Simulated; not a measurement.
# Bi_Ga (0) in a 72-atom cell of GaN (P6_3mc)

How does the lattice of GaN (P6_3mc) respond to Bi_Ga at charge 0, and which states lie at the filling edge? The model is a cell of 72 host atoms with 1 Ga taken out and 1 Bi put in.

Main program and level: unnamed code; plane-wave PAW DFT, r2SCAN; relaxation and single points of a defect supercell.

## (1) The starting structure

The cell holds 72 atoms: 35 Ga, 36 N and 1 Bi. Its edges and angles: a = 9.550 Å, b = 9.550 Å, c = 10.368 Å, α = 90.0°, β = 90.0°, γ = 120.0°. It derives from GaN (space group P6_3mc). Nearest the centre at fractional (0.444, 0.556, 0.500): Bi34 at 0.00 Å, N11 at 1.95 Å, N43 at 1.95 Å, N35 at 1.95 Å, N40 at 1.95 Å, Ga9 at 3.18 Å, Ga13 at 3.18 Å, Ga41 at 3.18 Å.

Coordinates:

```xyz
72
Lattice="9.5498 0.0000 0.0000 -4.7749 8.2704 0.0000 0.0000 0.0000 10.3677" Properties=species:S:1:pos:R:3 pbc="T T T"
Ga    1.5916    0.9189    2.5873
Ga    0.0000    1.8379    5.1792
N     1.5916    0.9189    4.5405
N     0.0000    1.8379    1.9486
Ga    1.5916    0.9189    7.7711
Ga    0.0000    1.8379   10.3630
N     1.5916    0.9189    9.7243
N     0.0000    1.8379    7.1324
Ga    0.0000    3.6757    2.5873
Ga   -1.5916    4.5947    5.1792
N     0.0000    3.6757    4.5405
N    -1.5916    4.5947    1.9486
Ga    0.0000    3.6757    7.7711
Ga   -1.5916    4.5947   10.3630
N     0.0000    3.6757    9.7243
N    -1.5916    4.5947    7.1324
Ga   -1.5916    6.4325    2.5873
Ga   -3.1833    7.3515    5.1792
N    -1.5916    6.4325    4.5405
N    -3.1833    7.3515    1.9486
Ga   -1.5916    6.4325    7.7711
Ga   -3.1833    7.3515   10.3630
N    -1.5916    6.4325    9.7243
N    -3.1833    7.3515    7.1324
Ga    4.7749    0.9189    2.5873
Ga    3.1833    1.8379    5.1792
N     4.7749    0.9189    4.5405
N     3.1833    1.8379    1.9486
Ga    4.7749    0.9189    7.7711
Ga    3.1833    1.8379   10.3630
N     4.7749    0.9189    9.7243
N     3.1833    1.8379    7.1324
Ga    3.1833    3.6757    2.5873
Bi    1.5916    4.5947    5.1792
N     3.1833    3.6757    4.5405
N     1.5916    4.5947    1.9486
Ga    3.1833    3.6757    7.7711
Ga    1.5916    4.5947   10.3630
N     3.1833    3.6757    9.7243
N     1.5916    4.5947    7.1324
Ga    1.5916    6.4325    2.5873
Ga    0.0000    7.3515    5.1792
N     1.5916    6.4325    4.5405
N     0.0000    7.3515    1.9486
Ga    1.5916    6.4325    7.7711
Ga    0.0000    7.3515   10.3630
N     1.5916    6.4325    9.7243
N     0.0000    7.3515    7.1324
Ga    7.9582    0.9189    2.5873
Ga    6.3665    1.8379    5.1792
N     7.9582    0.9189    4.5405
N     6.3665    1.8379    1.9486
Ga    7.9582    0.9189    7.7711
Ga    6.3665    1.8379   10.3630
N     7.9582    0.9189    9.7243
N     6.3665    1.8379    7.1324
Ga    6.3665    3.6757    2.5873
Ga    4.7749    4.5947    5.1792
N     6.3665    3.6757    4.5405
N     4.7749    4.5947    1.9486
Ga    6.3665    3.6757    7.7711
Ga    4.7749    4.5947   10.3630
N     6.3665    3.6757    9.7243
N     4.7749    4.5947    7.1324
Ga    4.7749    6.4325    2.5873
Ga    3.1833    7.3515    5.1792
N     4.7749    6.4325    4.5405
N     3.1833    7.3515    1.9486
Ga    4.7749    6.4325    7.7711
Ga    3.1833    7.3515   10.3630
N     4.7749    6.4325    9.7243
N     3.1833    7.3515    7.1324
```

Screening for the image-charge correction: ε∞ = (5.83, 5.83, 6.02), ε0 = (10.10, 10.10, 11.19), computed on the host (DFPT, PBEsol, on the r2SCAN cell), and a cell off the functional's own equilibrium shifts the ionic part.

The cell's shortest repeat is 9.5 Å.

## (2) Relaxing the atoms, r2SCAN

Each atom starts 0.05 Å or so off its site in a random direction: a symmetric start keeps its symmetry, and would miss off-centre moves and Jahn–Teller distortions. Forces are taken at one point at (¼, ¼, ¼).

File q0.relax/input.yaml:

```yaml
crystal:
  lattice:
    - [3.18327254, 0.0, 0.0]
    - [-1.59163627, 2.75679489, 0.0]
    - [0.0, 0.0, 5.18383161]
  atoms:
    - { symbol: Ga, position: [0.66666667, 0.33333333, 0.49910624] }
    - { symbol: Ga, position: [0.33333333, 0.66666667, 0.99910624] }
    - { symbol: "N", position: [0.66666667, 0.33333333, 0.87589376] }
    - { symbol: "N", position: [0.33333333, 0.66666667, 0.37589376] }
  supercell: [3, 3, 2]
  defects: [{ substitution: { at: 33, symbol: Bi } }]
basis:
  ecutwfc: 500
  xc_grid: 2
hamiltonian:
  xc: r2scan
  pseudopotentials: { kind: paw, paw: { folder: soft_1 } }
kpoints:
  mp_grid: { grid: [1, 1, 1], shift: [0.25, 0.25, 0.25] }
scf:
  occupations: { method: fixed }
  max_iter: 60
output:
  forces: true
  charged_corrections: { epsilon: [5.83, 5.83, 6.02], static_epsilon: [10.1, 10.1, 11.19] }
relax:
  f_tol: 0.02
  max_steps: 80
  random_displacement: { amplitude: 0.05, seed: 2476 }
checkpoint:
  write: "../q0.relax.run"
  compress: false
  write_wavefunctions: true
  write_every: 100000
```

Started as:

```
$ dft run input.yaml --threads 8 --pin off --max-ram 15073MiB --backend cpu --events-out ev --progress --plain --runs-dir out
```

Numbers of over 12 decimals in the logs are rounded to 6 here.

The log of the run:

```text
[... repeated set-up lines and file paths are left out, and long positions are rounded to six places ...]
Engine: dft, aarch64-unknown-linux-gnu
Pseudopotentials: kind: paw
Pseudopotential: Ga, paw, valence charge 13, recommended cutoff 500 eV (meta_gga), soft_1/Ga.paw
Pseudopotential: N, paw, valence charge 5, recommended cutoff 500 eV (meta_gga), soft_1/N.paw
Pseudopotential: Bi, paw, valence charge 15, recommended cutoff 500 eV (meta_gga), soft_1/Bi.paw
Functional definition: r2SCAN
  parameter k0 = 0.174
  parameter k1 = 0.065
  parameter a1 = 4.9479
  exchange = r2scan_x(k0 = k0, k1 = k1, a1 = a1)
  correlation = r2scan_c
Crystal: 72 atoms, lattice volume = 818.845 Å³
Basis set: ecut = 500 eV, 20899 PW (Γ), exchange–correlation on 144×144×160 points (8 copies of the dense FFT grid, shifted against one another)
Bands: 397, of which v1, the nominal top of the filled ones, is band 325 counted from 1 (324 counted from 0)
Symmetry: 1 space group operations
k-points: 1
Non-local potential: Ga, projectors of the file, l = 0: 2, l = 1: 2, l = 2: 3, l = 3: 1
Non-local potential: N, projectors of the file, l = 0: 2, l = 1: 2, l = 2: 1
Non-local potential: Bi, projectors of the file, l = 0: 2, l = 1: 2, l = 2: 2, l = 3: 1
PAW form: soft (Blöchl's): semilocal exchange-correlation on the pseudo side does not see the compensation charge
PAW frozen core: Ga, regenerated for the run's functional (the file was generated under x = pbe(κ = 0.804, μ = 0.219515), c = pbe(β = 0.066725))
PAW frozen core: N, regenerated for the run's functional (the file was generated under x = pbe(κ = 0.804, μ = 0.219515), c = pbe(β = 0.066725))
PAW frozen core: Bi, regenerated for the run's functional (the file was generated under x = pbe(κ = 0.804, μ = 0.219515), c = pbe(β = 0.066725))
PAW one-centre angular grid: Ga, 590 points (default); XC on 160 Gauss nodes
PAW one-centre angular grid: N, 302 points (default); XC on 160 Gauss nodes
PAW one-centre angular grid: Bi, 590 points (default); XC on 160 Gauss nodes
Initial density: superposition of atomic densities (chi_scale 0.1, normalization cell, long waves kept (reshape's long-wave potential 0.06 eV rms))
Initial wavefunctions: pseudopotential atomic-orbital guess
Functional: x = r2scan, c = r2scan; τ floored in thin density (d = 2e-4 eV/Å³)
SCF iter   1: F=—  HF=-158981.881401 eV  |F-HF|=—  |Δ(HF+E_count)|=         —  Δρ=1.16e-1  dr2=9.26e1  dr2_τ=1.07e1  ethr=3.10e-3  ⟨swp⟩=5.0  Hψ=1354  notcnv=0  defer=68
preconditioner: auto → Resta (q_TF=auto, 2.625 Å⁻¹)  ε∞=4.4  [insulator: Δε(μ)=0.700 eV  Ē_g=18.002 eV  n_scr=236 (ndim 8)  ℏωp=33.1 eV  f_vac=0.000  ε∞_Penn≈4.4]
SCF iter   2: F=—  HF=-158962.361266 eV  |F-HF|=—  |Δ(HF+E_count)|=    1.95e1  Δρ=5.13e-2  dr2=1.22e1  dr2_τ=1.39e0  ethr=3.10e-3  ⟨swp⟩=3.0  Hψ=762  notcnv=0  defer=69
SCF iter   3: F=—  HF=-158963.666547 eV  |F-HF|=—  |Δ(HF+E_count)|=    1.31e0  Δρ=1.83e-2  dr2=2.10e0  dr2_τ=1.42e-1  ethr=1.88e-3  ⟨swp⟩=2.0  Hψ=443  notcnv=0  defer=68
SCF iter   4: F=—  HF=-158963.596056 eV  |F-HF|=—  |Δ(HF+E_count)|=   7.05e-2  Δρ=5.30e-3  dr2=2.75e-1  dr2_τ=3.33e-2  ethr=3.23e-4  ⟨swp⟩=3.0  Hψ=440  notcnv=0  defer=70
SCF iter   5: F=—  HF=-158963.589392 eV  |F-HF|=—  |Δ(HF+E_count)|=   6.66e-3  Δρ=2.53e-3  dr2=3.61e-2  dr2_τ=3.41e-3  ethr=4.24e-5  ⟨swp⟩=3.0  Hψ=757  notcnv=0  defer=70
SCF iter   6: F=—  HF=-158963.599628 eV  |F-HF|=—  |Δ(HF+E_count)|=   1.02e-2  Δρ=6.04e-4  dr2=3.10e-3  dr2_τ=1.12e-4  ethr=5.55e-6  ⟨swp⟩=2.0  Hψ=652  notcnv=0  defer=70
SCF iter   7: F=—  HF=-158963.600338 eV  |F-HF|=—  |Δ(HF+E_count)|=   7.10e-4  Δρ=1.93e-4  dr2=3.24e-4  dr2_τ=3.14e-5  ethr=4.76e-7  ⟨swp⟩=2.0  Hψ=652  notcnv=0  defer=70
SCF iter   8: F=—  HF=-158963.600269 eV  |F-HF|=—  |Δ(HF+E_count)|=   6.99e-5  Δρ=5.09e-5  dr2=1.42e-5  dr2_τ=5.08e-7  ethr=4.99e-8  ⟨swp⟩=2.0  Hψ=650  notcnv=0  defer=70
SCF iter   9: F=-158963.600270 eV  HF=-158963.600277 eV  |F-HF|=7.20e-6  |Δ(HF+E_count)|=   8.30e-6  Δρ=2.65e-5  dr2=5.11e-6  dr2_τ=5.51e-7  ethr=1.54e-9  ⟨swp⟩=4.0  Hψ=1335  notcnv=0
SCF 1 converged in 9 iterations: F = -158963.600270 eV  dr2 = 5.11e-6
  greatest PAW one-centre occupation: 0.994 electrons in one spin orbital (limit 2), on the Ga atom at site 48 (counted from 0), in its partial waves of l = 2
relax step   1: F+E_penalty+E_count = -158963.60026961 eV  Δ(F+E_penalty+E_count) = +0.000e0 eV  max|allowed force component| = 8.498e0 eV/Å  Δτ_max = 0.0000 Å  (9 SCF iters, dr2 threshold 1.00e-5 eV, accepted)
[... the SCF cycles and remarks between the steps are left out from here to the last step ...]
relax step   2: F+E_penalty+E_count = -158968.07683493 eV  Δ(F+E_penalty+E_count) = -4.477e0 eV  max|allowed force component| = 3.373e0 eV/Å  Δτ_max = 0.1949 Å  (7 SCF iters, dr2 threshold 1.00e-4 eV, accepted)
relax step   3: F+E_penalty+E_count = -158969.34401088 eV  Δ(F+E_penalty+E_count) = -1.267e0 eV  max|allowed force component| = 5.541e-1 eV/Å  Δτ_max = 0.2000 Å  (6 SCF iters, dr2 threshold 1.00e-4 eV, accepted)
relax step   4: F+E_penalty+E_count = -158969.38668258 eV  Δ(F+E_penalty+E_count) = -4.267e-2 eV  max|allowed force component| = 2.611e-1 eV/Å  Δτ_max = 0.0543 Å  (6 SCF iters, dr2 threshold 1.92e-5 eV, accepted)
relax step   5: F+E_penalty+E_count = -158969.39228577 eV  Δ(F+E_penalty+E_count) = -5.603e-3 eV  max|allowed force component| = 9.408e-2 eV/Å  Δτ_max = 0.0410 Å  (6 SCF iters, dr2 threshold 4.26e-6 eV, accepted)
relax step   6: F+E_penalty+E_count = -158969.39568391 eV  Δ(F+E_penalty+E_count) = -3.398e-3 eV  max|allowed force component| = 6.933e-2 eV/Å  Δτ_max = 0.0247 Å  (6 SCF iters, dr2 threshold 1.15e-6 eV, accepted)
relax step   7: F+E_penalty+E_count = -158969.39636262 eV  Δ(F+E_penalty+E_count) = -6.787e-4 eV  max|allowed force component| = 8.356e-3 eV/Å  Δτ_max = 0.0036 Å  (5 SCF iters, dr2 threshold 6.24e-7 eV, accepted)
iter 1 solved again at ethr=5.72e-11 eV; its pass at ethr=3.10e-3 eV (dr2=3.72e-7 eV) is discarded
SCF iter   1: F=—  HF=-158969.396363 eV  |F-HF|=—  |Δ(HF+E_count)|=         —  Δρ=6.47e-6  dr2=3.72e-7  dr2_τ=2.11e-8  ethr=5.72e-11  ⟨swp⟩=1.0  Hψ=1008  notcnv=0  defer=64
SCF iter   2: F=—  HF=-158969.396363 eV  |F-HF|=—  |Δ(HF+E_count)|=  5.24e-10  Δρ=3.57e-6  dr2=1.31e-7  dr2_τ=4.08e-9  ethr=5.72e-11  ⟨swp⟩=2.0  Hψ=621  notcnv=0  defer=64
SCF iter   3: F=-158969.396363 eV  HF=-158969.396363 eV  |F-HF|=9.11e-9  |Δ(HF+E_count)|=   2.76e-8  Δρ=1.71e-6  dr2=2.59e-8  dr2_τ=3.34e-9  ethr=1.54e-11  ⟨swp⟩=3.0  Hψ=1051  notcnv=0
SCF 8 converged in 3 iterations: F = -158969.396363 eV  dr2 = 2.59e-8
relax step   8: F+E_penalty+E_count = -158969.39636270 eV  Δ(F+E_penalty+E_count) = -7.980e-8 eV  max|allowed force component| = 8.363e-3 eV/Å  Δτ_max = 0.0000 Å  (3 SCF iters, accepted)
NSCF: frozen V_eff on 1 k-points
the band table was solved once a step of the walk had ended and its energy, with any forces and stress, was formed, with the checks that follow a solve (1507 applications of the Hamiltonian). They found nothing against the state; [...]
iter 1 solved again at ethr=4.02e-12 eV; its pass at ethr=3.10e-3 eV (dr2=2.62e-8 eV) is discarded
SCF iter   1: F=—  HF=-158969.396363 eV  |F-HF|=—  |Δ(HF+E_count)|=         —  Δρ=1.71e-6  dr2=2.60e-8  dr2_τ=3.34e-9  ethr=4.02e-12  ⟨swp⟩=3.0  Hψ=1431  notcnv=0
SCF iter   2: F=-158969.396363 eV  HF=-158969.396363 eV  |F-HF|=1.02e-9  |Δ(HF+E_count)|=  8.44e-10  Δρ=7.96e-7  dr2=6.54e-9  dr2_τ=4.86e-10  ethr=3.99e-12  ⟨swp⟩=3.0  Hψ=1040  notcnv=0
SCF 9 converged in 2 iterations: F = -158969.396363 eV  dr2 = 6.54e-9
NSCF: frozen V_eff on 1 k-points
the band table was solved once a step of the walk had ended and its energy, with any forces and stress, was formed, with the checks that follow a solve (1108 applications of the Hamiltonian). They found nothing against the state; [...]
SCF converged after 2 iterations
Free energy (F): -158969.396363 eV
Harris-Foulkes:  -158969.396363 eV  (|F-HF|=1.02e-9)
Internal energy: -158969.396363 eV  (E = F + TS)
E sigma→0 (E₀):  -158969.396363 eV
Fermi energy:    11.298776 eV
--- Per-component energies (eV) ---
  E_band       = -442.651019
  E_kinetic    = 8820.623642
  E_local      = -50626.985551  (includes V_loc(G=0)·N_el)
  E_nonlocal   = -1408.559593
  E_hartree    = 31889.402714
  E_xc         = -4265.296701
  E_vxc        = -5140.106354  (∫ρ·V_xc dr)
  E_paw        = -85767.604606  (= ΣΔE_a)
  E_vpaw       = -16148.030143  (= ΣTr[D̂ρ^β])
  E_aug_tail   = 0.001010  (compensation charges beyond the density's cutoff)
  E_vtau       = 281.600274  (kinetic-family band-sum trace: ∫τ·v_τ [+ j·A + Jᵃ·Aᵃ] dr)
  E_ewald      = -57587.931020
  E_core_change = -23.046258  (= ΣΔE_core)
  E_smearing   = -0.000000  (= −TS)
  E_closure    = -0.000000  (closes the sum)
  Σ components = -158969.396363   (vs F -158969.396363, Δ=0.00e0)
--- Forces (eV/Å), atoms counted from 1 ---
  atom   1  Ga    -0.00037334     0.00115771     0.00123742
  atom   2  Ga     0.00029895     0.00337258     0.00169249
  [... 6 atoms left out ...]
  atom   9  Ga    -0.00359222    -0.00233015     0.00122726
  [... 1 atom left out ...]
  atom  11  N     -0.00020373     0.00192143    -0.00030193
  [... 1 atom left out ...]
  atom  13  Ga     0.00525179     0.00242844    -0.00273457
  [... 19 atoms left out ...]
  atom  33  Ga     0.00459533    -0.00204497     0.00186434
  atom  34  Bi    -0.00036811    -0.00013702    -0.00077649
  atom  35  N      0.00033352    -0.00054675    -0.00126468
  [... 4 atoms left out ...]
  atom  40  N     -0.00012977    -0.00108389    -0.00440876
  atom  41  Ga    -0.00017971     0.00526575     0.00172370
  [... 1 atom left out ...]
  atom  43  N     -0.00142978     0.00046458    -0.00121934
  [... 1 atom left out ...]
  atom  45  Ga    -0.00005639    -0.00498703    -0.00250534
  [... 27 atoms left out ...]
  max |Σ_I F_I| component: 2.68e-3 eV/Å
--- Band table (eV) ---
  k-point 0: bands = ["-12.6885", "-12.6856", "-12.6400", "-12.5932", [... 389 left out ...] "18.9874", "19.0386", "19.0923", "19.2003"]
--- Relaxed structure (8 steps of the walk, 8 accepted, 0 SCFs on fresh bases) ---
  F+E_penalty+E_count = -158969.39636270 eV   max|allowed force component| = 8.363e-3 eV/Å
  atoms:
    - { symbol: Ga, position: [0.222595, 0.109917, 0.249022] }
    - { symbol: Ga, position: [0.107219, 0.218465, 0.498758] }
    [... 6 atoms left out ...]
    - { symbol: Ga, position: [0.218028, 0.441404, 0.240855] }
    [... 1 atom left out ...]
    - { symbol: N, position: [0.192591, 0.429501, 0.424637] }
    [... 1 atom left out ...]
    - { symbol: Ga, position: [0.217778, 0.441485, 0.758779] }
    [... 19 atoms left out ...]
    - { symbol: Ga, position: [0.558742, 0.441168, 0.240595] }
    - { symbol: Bi, position: [0.444628, 0.554609, 0.504101] }
    - { symbol: N, position: [0.570804, 0.429135, 0.424278] }
    [... 4 atoms left out ...]
    - { symbol: N, position: [0.444753, 0.555289, 0.729219] }
    - { symbol: Ga, position: [0.558419, 0.781728, 0.240930] }
    [... 1 atom left out ...]
    - { symbol: N, position: [0.570042, 0.806623, 0.424840] }
    [... 1 atom left out ...]
    - { symbol: Ga, position: [0.558471, 0.782222, 0.758805] }
    [... 27 atoms left out ...]
```

The job ended after 1.9 min (8 threads of Arm Neoverse V2, shared host; peak memory 2.9 GiB).

Relaxation path:

| step | energy less that of the first step (eV) | largest force component (eV/Å) |
| --- | --- | --- |
| 1 | 0.0000 | 8.4985 |
| 2 | -4.4766 | 3.3730 |
| 3 | -5.7437 | 0.5541 |
| 4 | -5.7864 | 0.2611 |
| 5 | -5.7920 | 0.0941 |
| 6 | -5.7954 | 0.0693 |
| 7 | -5.7961 | 0.0084 |
| 8 | -5.7961 | 0.0084 |

The atoms that moved most (Å, from the sites as typed, ahead of the random displacement, the mean shift of all atoms taken out):

| atom | dx | dy | dz | length |
| --- | --- | --- | --- | --- |
| N40 | -0.002 | 0.002 | 0.431 | 0.431 |
| N11 | -0.218 | -0.119 | -0.134 | 0.282 |
| N35 | 0.213 | -0.122 | -0.138 | 0.282 |
| N43 | -0.005 | 0.243 | -0.132 | 0.277 |
| Ga45 | 0.001 | 0.041 | 0.099 | 0.108 |
| Ga13 | -0.034 | -0.020 | 0.099 | 0.107 |
| Ga37 | 0.034 | -0.019 | 0.095 | 0.103 |
| Ga33 | 0.040 | -0.023 | -0.089 | 0.101 |

The largest force component ends at 0.0084 eV/Å, within the tolerance of 0.02 eV/Å. The energy fell by 5.80 eV, counted from the randomly displaced start.

Neighbours of Bi34 at the end:

| atom | distance (Å) |
| --- | --- |
| N35 | 2.240 |
| N43 | 2.240 |
| N11 | 2.241 |
| N40 | 2.334 |
| Ga2 | 3.217 |
| Ga26 | 3.219 |
| Ga58 | 3.221 |
| Ga66 | 3.221 |
| Ga10 | 3.228 |
| Ga42 | 3.229 |
| Ga37 | 3.235 |
| Ga13 | 3.239 |
| Ga45 | 3.243 |
| N36 | 3.275 |

(Part 1 of 2 ends here.)

[Logs are printed without paths, hosts, clocks, repeated set-up lines and the standing remarks that a program may print on its own settings, such as how far it seeks lower states.]

[Hosts, paths, dates, database ids (printed as entryN), source tags and the programs' standing remarks are cut or masked in the printed files.]

[A defect's name tells the site on which it was built; relaxed atoms can leave that site.]

[For some hosts the program warned that the k-mesh of the response run may be too coarse for force constants and the static dielectric constant; such warnings are not shown here.]
